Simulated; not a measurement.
## AlN (P6_3mc): energy less the reference against strain, fitted and tested on a withheld row

The database entry behind the starting cell differs from later determinations by our own check (inner coordinate u about 0.002 short), so it need not match the best structure at ambient conditions.

System: AlN (P6_3mc), 2 N and 2 Al in the cell. From the study “AlN (P6_3mc): modes against biaxial strain in the (0001) plane, that of a and b”.

Method: DFT LDA, scalar-relativistic, plane waves, PAW; PAW set soft_1. Settings shared by all rows: cutoff 420 eV, 9×9×6 k-mesh. The PAW files were made for PBE; the program adapts parts of them to the functional of the run, but their partial waves stay those of PBE, an approximation that was not tested in this session. Only the zone centre was solved, so an instability at another wavevector cannot show here.

Stress is positive in compression; energies are extrapolated to zero smearing, and E0 is that at rest; the axis is the normal of the plane; the edges not held and the atoms are relaxed in each cell.

The table, with one value held back:

```
strain (%)  energy less the reference (meV/atom)
        -4                                 52.86
        -3                                 29.08
        -2                                 12.63
        -1                                  3.08
         0                                  0.00
         1                                  2.96
         2                                     ?
         3                                 25.06
         4                                 43.30
```

Q: Fit the rows given and predict the energy less the reference at strain = 2 %.

**Law.** Counted from rest, the energy starts with the square of the strain, and a cubic term holds the first anharmonic part. In symbols, E = c2 x² + c3 x³, x in %, with energy less the reference in meV/atom.

**Fit.** Least squares on 7 rows gives c2 = 3.0058 and c3 = -0.074656.

```
strain (%)  computed     fit  computed − fit
        -4     52.86  52.871          -0.011
        -3     29.08  29.068           0.012
        -2     12.63  12.620           0.010
        -1      3.08   3.080           0.000
         1      2.96   2.931           0.029
         3     25.06  25.036           0.024
         4     43.30  43.315          -0.015
```

The cubic term is negative, so stretching costs less than compression of the same size.

**Prediction.** At strain = 2 % the law predicts 11.426 meV/atom. The computed value is 11.45 meV/atom, 0.024 above the prediction. The row lies between fitted rows, so this is an interpolation. The miss is 1.4 times the rms residual of the fit, 0.017.

Measured cost of this study's runs, whether or not they are used above (LDA, AlN, 4 atoms, k-mesh 9×9×6, cutoff 420 eV), all on 8 threads of Arm Neoverse V1, shared host:

| run | runs | wall time |
| --- | --- | --- |
| cell relaxation | 10 | 1.1 to 4 s each |
| DFPT phonons | 9 | 13 to 16 s each |

[Logs are printed without paths, hosts, clocks, repeated set-up lines and the standing remarks that a program may print on its own settings, such as how far it seeks lower states.]

[Hosts, paths, dates, database ids (printed as entryN), source tags and the programs' standing remarks are cut or masked in the printed files.]
